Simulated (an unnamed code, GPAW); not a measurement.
# Polarisability and absorbance of two-dimensional CdClF (model structure)

Aim: how much light one layer of CdClF (model structure) absorbs, and at which energies. The structure is a model built here, which may or may not match a known phase. The cell is first relaxed with the unnamed code.

Calculated with GPAW 26.7.0; DFT, revPBE, plane-wave PAW (GPAW data sets), scalar-relativistic, RPA, optical limit.

Report form: the programs' logs are mostly left out.

## (1) The structure

The cell holds 3 atoms: 1 Cd, 1 Cl and 1 F. Cell: a = 3.603 Å, b = 3.603 Å, c = 28.881 Å, α = 90.0°, β = 90.0°, γ = 90.0°. The Cl of the upper face replaced by F in a single layer of CdCl2. Vacuum lies along c. The height across the vacuum is the one that the program set for its solve, not the one typed.

## (2) Relaxation

Spectra hang on bond lengths, so the cell is first brought to its minimum.

This step: DFT, revPBE, plane-wave PAW, default files, scalar-relativistic, relaxation (unnamed code).

input.yaml reads:

```yaml
crystal:
  lattice:
    - [3.60258843, 0.0, 0.0]
    - [0.0, 3.60258843, 0.0]
    - [0.0, 0.0, 18.87485745]
  atoms:
    - { symbol: Cd, position: [0.0, 0.0, 0.5] }
    - { symbol: Cl, position: [0.5, 0.0, 0.43270721] }
    - { symbol: F, position: [0.0, 0.5, 0.56729279] }
  periodic: [true, true, false]
kpoints:
  mp_grid: { grid: [6, 6, 1] }
scf:
  occupations: { method: fermi_dirac, width: 0.05 }
hamiltonian:
  xc: revpbe
output:
  forces: true
  stress: true
relax:
  f_tol: 0.02
  max_steps: 50
  cell: {}
```

Launch:

```sh
dft run input.yaml --threads 1 --pin off --max-ram 4096MiB --backend cpu --events-out ev --progress --plain --runs-dir out
```

Elapsed: 2.2 min, on 1 thread of Arm Neoverse V1, shared host; peak memory 0.56 GiB.

With the open boundary the program solves in a cell lengthened to 28.9 Å along the normal; volumes below are of that cell.

Step by step:

| step | energy less that of the first step (eV) | largest force component (eV/Å) | volume (Å³) |
| --- | --- | --- | --- |
| 1 | 0.0000 | 4.4262 | 374.83 |
| 2 | -0.8624 | 1.1931 | 401.52 |
| 3 | -0.9747 | 0.3301 | 418.99 |
| 4 | -0.9973 | 0.0035 | 434.06 |
| 5 | -0.9982 | 0.0369 | 438.78 |
| 6 | -0.9984 | 0.0097 | 439.78 |
| 7* | -1.0468 | 0.0100 | 439.78 |
| 8 | -1.0591 | 0.0162 | 453.21 |
| 9 | -1.0610 | 0.0128 | 469.51 |
| 10* | -1.0703 | 0.0134 | 469.51 |
| 11 | -1.0700 | 0.0056 | 472.37 |
| 12* | -1.0706 | 0.0056 | 472.37 |

Relaxation steps marked * repeat the geometry before them on a plane-wave basis chosen anew for their cell, so energy and pressure can jump there.

Forces are held to the 4 operations that the run works with; a distortion that breaks them can't arise in this run.

| cell as run | before | after | change |
| --- | --- | --- | --- |
| a (Å) | 3.603 | 4.212 | +16.9 % |
| b (Å) | 3.603 | 3.883 | +7.8 % |

The atoms that moved most (Å, along periodic axes as changes of fractional coordinates times the final cell, across vacuum about the mean position):

| atom | dx | dy | dz | length |
| --- | --- | --- | --- | --- |
| F3 | 0.000 | 0.000 | -0.144 | 0.144 |
| Cd1 | 0.000 | 0.000 | 0.131 | 0.131 |
| Cl2 | 0.000 | 0.000 | 0.013 | 0.013 |

The relaxed structure:

```cif
data_structure
_symmetry_space_group_name_H-M 'P 1'
_symmetry_Int_Tables_number 1
_cell_length_a 4.2119
_cell_length_b 3.8832
_cell_length_c 28.8806
_cell_angle_alpha 90.000
_cell_angle_beta 90.000
_cell_angle_gamma 90.000
_cell_volume 472.37
loop_
_atom_site_label
_atom_site_type_symbol
_atom_site_fract_x
_atom_site_fract_y
_atom_site_fract_z
_atom_site_occupancy
Cd1 Cd 0.00000 0.00000 0.33130 1
Cl2 Cl 0.50000 0.00000 0.28325 1
F3 F 0.00000 0.50000 0.36578 1
```

The relaxation ends with a largest force component of 0.0056 eV/Å.

## (3) Ground state

The self-consistent density comes first; it also tells whether there is a gap, which decides the occupations and the need for a Drude term.

This step: DFT, revPBE, plane-wave PAW (GPAW data sets), scalar-relativistic, ground state (GPAW 26.7.0).

The cell differs from the one that the last finished run ended in (c 28.881 → 18.875 Å).

gs.py reads:

```python
from ase import Atoms
from ase.dft.bandgap import bandgap
from gpaw import GPAW, PW, FermiDirac

atoms = Atoms(['Cd', 'Cl', 'F'],
              cell=[[4.211946322900, 0.000000000000, 0.000000000000],
                    [0.000000000000, 3.883231615500, 0.000000000000],
                    [0.000000000000, 0.000000000000, 18.874857450000]],
              scaled_positions=[[0.000000000000, 0.000000000000, 0.510386034800],
                                [0.500000000000, 0.000000000000, 0.436860714400],
                                [0.000000000000, 0.500000000000, 0.563139285600]],
              pbc=[True, True, False])
atoms.calc = GPAW(mode=PW(400), xc='revPBE', kpts={'size': (5, 6, 1), 'gamma': True},
                  occupations=FermiDirac(0.05), maxiter=150, txt='gs.txt')
print('energy (eV)', atoms.get_potential_energy())
print('Fermi level (eV)', atoms.calc.get_fermi_level())
print('valence electrons', atoms.calc.get_number_of_electrons())
print('gap (eV)', bandgap(atoms.calc, output=None)[0])
print('direct gap (eV)', bandgap(atoms.calc, direct=True, output=None)[0])
atoms.calc.write('gs.gpw')
```

Launch:

```sh
OMP_NUM_THREADS=1 python gs.py
```

This step gave:

- energy: -7.233 eV
- Fermi energy: -4.377 eV
- gap on the k-mesh: 3.230 eV
- direct gap on the mesh: 3.293 eV
- electrons: 26

There is a gap, 3.23 eV on this mesh (points off the mesh can give less), so no carriers' term is needed.

## (4) Bands for the response

The response needs many more empty bands than the density does.

This step: DFT, revPBE, plane-wave PAW (GPAW data sets), scalar-relativistic, bands at fixed density (GPAW 26.7.0).

nscf.py reads:

```python
from ase.dft.bandgap import bandgap
from gpaw import GPAW, FermiDirac

calc = GPAW('gs.gpw').fixed_density(kpts={'size': (18, 18, 1), 'gamma': True}, nbands=65, convergence={'bands': 59},
                                    occupations=FermiDirac(0.001), txt='nscf.txt')
print('gap (eV)', bandgap(calc, output=None)[0])
print('direct gap (eV)', bandgap(calc, direct=True, output=None)[0])
print('top band over the Fermi level (eV)', min(calc.get_eigenvalues(kpt=k)[58] for k in range(len(calc.get_ibz_k_points()))) - calc.get_fermi_level())
calc.write('full.gpw', mode='all')
```

Launch:

```sh
OMP_NUM_THREADS=1 python nscf.py
```

This step gave:

| Item | Value |
| --- | --- |
| gap on the k-mesh | 3.223 eV |

## (5) Dielectric function, RPA

Transitions between filled and empty bands, summed over the zone, give the optical response, so mesh, band count and broadening shape it.

The induced potential is part of this response.

This step: DFT, revPBE, plane-wave PAW (GPAW data sets), scalar-relativistic, RPA, optical limit (GPAW 26.7.0).

df.py reads:

```python
from gpaw.response.df import DielectricFunction

df = DielectricFunction('full.gpw', frequencies={'type': 'nonlinear', 'domega0': 0.03, 'omega2': 8},
                        ecut=50,
                        eta=0.1,
                        nbands=59,
                        truncation='2D',
                        txt='df.txt')
for direction in ['x', 'y', 'z']:
    df.get_polarizability(xc='RPA', direction=direction, filename=f'df_{direction}.csv')
```

Launch:

```sh
OMP_NUM_THREADS=1 python df.py
```

Read-outs, printed or worked out from the files:

| Item | Value |
| --- | --- |
| static polarisability along x | 0.6596 Å |
| strongest absorbance peak | 10.68 eV |
| peak absorbance | 5.472 % |

Some rows of df_x.csv (energy; Re and Im without local fields; Re and Im with them):

```text
0.000000, 0.780521, 0.000000, 0.659626, 0.000000
0.460735, 0.784497, 0.001742, 0.662946, 0.001455
0.943989, 0.797649, 0.003761, 0.673930, 0.003142
1.451455, 0.823048, 0.006389, 0.695153, 0.005341
1.984998, 0.866806, 0.010342, 0.731749, 0.008654
2.546682, 0.942743, 0.017627, 0.795328, 0.014766
3.138794, 1.092216, 0.037116, 0.920595, 0.031104
3.763875, 1.570875, 0.238920, 1.320531, 0.197383
4.424758, 1.048243, 0.865802, 0.872584, 0.742233
5.124608, 0.907916, 1.131012, 0.789377, 0.899654
5.866977, 0.144889, 0.919084, 0.132451, 0.882972
6.655862, 0.524198, 0.585307, 0.348109, 0.550325
7.495775, 0.514739, 0.534019, 0.243340, 0.433256
8.391833, 0.418059, 1.293299, 0.373107, 0.816444
9.349861, 0.003829, 0.904041, 0.046009, 0.678538
10.376517, 0.003874, 0.995163, 0.116311, 0.641166
11.479449, -0.408322, 0.594249, -0.234773, 0.549625
12.667487, -0.163719, 0.423507, -0.116066, 0.344402
13.950874, -0.304355, 0.418104, -0.176084, 0.394254
15.341572, -0.216696, 0.327853, -0.145226, 0.269861
16.853625, -0.246535, 0.319781, -0.120662, 0.245173
18.503643, -0.277550, 0.204549, -0.125695, 0.201190
```

The absorbance of the free sheet has structure finer than the step of the table below, so its rows give means over 0.5 eV, whole bins alone (the curve runs from 0 to 19.0 eV). Peaks (eV: height): E ∥ x 5.77: 3.82, 8.77: 4.79, 10.66: 5.46, 13.43: 3.81; E ∥ y 6.18: 2.90, 10.59: 4.84, 12.18: 4.85, 14.87: 3.68.

Values under the direct gap are tails of Lorentzian lines. Absorbance of the free sheet against photon energy; means over each step:

| photon energy (eV) | E ∥ x (%) | E ∥ y (%) |
| --- | --- | --- |
| 0.5 | 5.5e-4 | 3.5e-4 |
| 1.0 | 0.00220 | 0.00143 |
| 1.5 | 0.00545 | 0.00361 |
| 2.0 | 0.0114 | 0.00795 |
| 2.5 | 0.0230 | 0.0185 |
| 3.0 | 0.0505 | 0.0829 |
| 3.5 | 0.179 | 0.549 |
| 4.0 | 1.50 | 0.640 |
| 4.5 | 2.15 | 0.569 |
| 5.0 | 2.56 | 0.776 |
| 5.5 | 3.28 | 1.43 |
| 6.0 | 2.94 | 2.32 |
| 6.5 | 2.32 | 2.19 |
| 7.0 | 2.66 | 1.83 |
| 7.5 | 2.06 | 1.83 |
| 8.0 | 2.89 | 1.74 |
| 8.5 | 4.32 | 1.78 |
| 9.0 | 4.07 | 2.58 |
| 9.5 | 3.64 | 2.93 |
| 10.0 | 3.59 | 3.18 |
| 10.5 | 4.62 | 4.33 |
| 11.0 | 4.61 | 4.11 |
| 11.5 | 3.81 | 4.60 |
| 12.0 | 2.97 | 4.71 |
| 12.5 | 2.83 | 4.24 |
| 13.0 | 3.12 | 3.70 |
| 13.5 | 3.66 | 3.16 |
| 14.0 | 3.33 | 2.58 |
| 14.5 | 2.76 | 3.25 |
| 15.0 | 2.50 | 3.44 |
| 15.5 | 2.45 | 3.05 |
| 16.0 | 2.63 | 3.37 |
| 16.5 | 2.61 | 2.82 |
| 17.0 | 2.57 | 2.52 |
| 17.5 | 2.76 | 2.23 |
| 18.0 | 2.40 | 2.19 |
| 18.5 | 2.33 | 2.53 |

The Im polarisability per area has structure finer than the step of the table below, so its rows give means over 0.5 eV, whole bins alone (the curve runs from 0 to 19.0 eV). Peaks (eV: height): E ∥ x 5.77: 1.08, 8.70: 0.902, 10.66: 0.851; E ∥ y 3.64: 0.288, 6.18: 0.759, 10.59: 0.754, 14.87: 0.403; E ∥ z 6.02: 0.0832, 17.07: 0.322.

Values under the direct gap are tails of Lorentzian lines. Im polarisability per area against photon energy; means over each step:

| photon energy (eV) | E ∥ x (Å) | E ∥ y (Å) | E ∥ z (Å) |
| --- | --- | --- | --- |
| 0.5 | 0.00159 | 0.00102 | 1.5e-4 |
| 1.0 | 0.00338 | 0.00219 | 3.0e-4 |
| 1.5 | 0.00563 | 0.00373 | 4.8e-4 |
| 2.0 | 0.00886 | 0.00617 | 7.0e-4 |
| 2.5 | 0.0143 | 0.0115 | 0.00103 |
| 3.0 | 0.0262 | 0.0423 | 0.00159 |
| 3.5 | 0.0792 | 0.246 | 0.00325 |
| 4.0 | 0.591 | 0.253 | 0.0189 |
| 4.5 | 0.768 | 0.200 | 0.0363 |
| 5.0 | 0.824 | 0.244 | 0.0446 |
| 5.5 | 0.968 | 0.414 | 0.0637 |
| 6.0 | 0.796 | 0.619 | 0.0807 |
| 6.5 | 0.574 | 0.542 | 0.0694 |
| 7.0 | 0.614 | 0.419 | 0.0472 |
| 7.5 | 0.442 | 0.390 | 0.0323 |
| 8.0 | 0.583 | 0.348 | 0.0326 |
| 8.5 | 0.834 | 0.334 | 0.0568 |
| 9.0 | 0.742 | 0.462 | 0.0677 |
| 9.5 | 0.626 | 0.498 | 0.0894 |
| 10.0 | 0.585 | 0.516 | 0.101 |
| 10.5 | 0.725 | 0.678 | 0.0995 |
| 11.0 | 0.691 | 0.613 | 0.122 |
| 11.5 | 0.541 | 0.658 | 0.141 |
| 12.0 | 0.401 | 0.647 | 0.153 |
| 12.5 | 0.366 | 0.558 | 0.179 |
| 13.0 | 0.388 | 0.464 | 0.174 |
| 13.5 | 0.442 | 0.380 | 0.189 |
| 14.0 | 0.387 | 0.297 | 0.223 |
| 14.5 | 0.309 | 0.364 | 0.278 |
| 15.0 | 0.269 | 0.373 | 0.289 |
| 15.5 | 0.254 | 0.319 | 0.276 |
| 16.0 | 0.265 | 0.343 | 0.276 |
| 16.5 | 0.256 | 0.277 | 0.297 |
| 17.0 | 0.244 | 0.239 | 0.319 |
| 17.5 | 0.254 | 0.205 | 0.304 |
| 18.0 | 0.215 | 0.195 | 0.272 |
| 18.5 | 0.203 | 0.220 | 0.278 |

Re polarisability per area against photon energy:

| photon energy (eV) | E ∥ x (Å) | E ∥ y (Å) | E ∥ z (Å) |
| --- | --- | --- | --- |
| 0.0 | 0.660 | 0.497 | 0.203 |
| 0.5 | 0.664 | 0.499 | 0.204 |
| 1.0 | 0.676 | 0.507 | 0.205 |
| 1.5 | 0.698 | 0.521 | 0.207 |
| 2.0 | 0.733 | 0.545 | 0.209 |
| 2.5 | 0.789 | 0.586 | 0.214 |
| 3.0 | 0.882 | 0.674 | 0.220 |
| 3.5 | 1.08 | 0.679 | 0.230 |
| 4.0 | 1.28 | 0.560 | 0.249 |
| 4.5 | 0.895 | 0.538 | 0.242 |
| 5.0 | 0.754 | 0.713 | 0.240 |
| 5.5 | 0.495 | 0.666 | 0.246 |
| 6.0 | 0.187 | 0.637 | 0.221 |
| 6.5 | 0.237 | 0.224 | 0.201 |
| 7.0 | 0.238 | 0.304 | 0.190 |
| 7.5 | 0.245 | 0.271 | 0.214 |
| 8.0 | 0.499 | 0.308 | 0.237 |
| 8.5 | 0.316 | 0.363 | 0.257 |
| 9.0 | 0.0459 | 0.404 | 0.255 |
| 9.5 | 0.0136 | 0.362 | 0.262 |
| 10.0 | 0.111 | 0.361 | 0.262 |
| 10.5 | 0.147 | 0.328 | 0.253 |
| 11.0 | -0.163 | 0.150 | 0.283 |
| 11.5 | -0.235 | 0.107 | 0.260 |
| 12.0 | -0.186 | -0.00503 | 0.285 |
| 12.5 | -0.133 | -0.161 | 0.253 |
| 13.0 | -0.0464 | -0.127 | 0.245 |
| 13.5 | -0.144 | -0.184 | 0.272 |
| 14.0 | -0.180 | -0.0736 | 0.282 |
| 14.5 | -0.232 | -0.0336 | 0.255 |
| 15.0 | -0.150 | -0.118 | 0.192 |
| 15.5 | -0.144 | -0.0982 | 0.181 |
| 16.0 | -0.107 | -0.112 | 0.159 |
| 16.5 | -0.142 | -0.158 | 0.179 |
| 17.0 | -0.117 | -0.133 | 0.127 |
| 17.5 | -0.137 | -0.113 | 0.0831 |
| 18.0 | -0.135 | -0.0744 | 0.0758 |
| 18.5 | -0.126 | -0.0340 | 0.0747 |

## (6) Outcome

```json
{"static polarisability along x": "0.660 Å", "strongest absorbance peak": "10.7 eV", "peak absorbance": "5.47 %"}
```

In words: At this level (revPBE, RPA) the CdClF sheet has a static in-plane polarisability of 0.66 Å and absorbs 0.0 % of green light at normal incidence (E ∥ x). In the base run the highest peak of the absorbance is 5.5 % of normally incident light, at 10.68 eV (E ∥ x, up to 19 eV). On the mesh the gap is 3.22 eV and the least direct gap 3.29 eV, so on this mesh the band edges lie at different points. Excitons and phonon-assisted transitions are missing; revPBE gaps are as a rule too small, which pulls the onset down and the polarisability up. The sum runs over mesh points, so small or evenly spaced maxima can still be ripples of the mesh. The curves end at 19 eV, about where the summed bands run out. GPAW gives the polarisability directly, with the Coulomb interaction cut off across the sheet. In this version of GPAW the matrix elements of the optical limit are incomplete, which can lower ε − 1 by up to a tenth where first-row anions or d states rule, and shift it by more in d metals.

[Machine, clock and banner lines and Python warnings are left out of the logs.]

[Logs are printed without paths, hosts, clocks, repeated set-up lines and the standing remarks that a program may print on its own settings, such as how far it seeks lower states.]

[Hosts, paths, dates, database ids (printed as entryN), source tags and the programs' standing remarks are cut or masked in the printed files.]
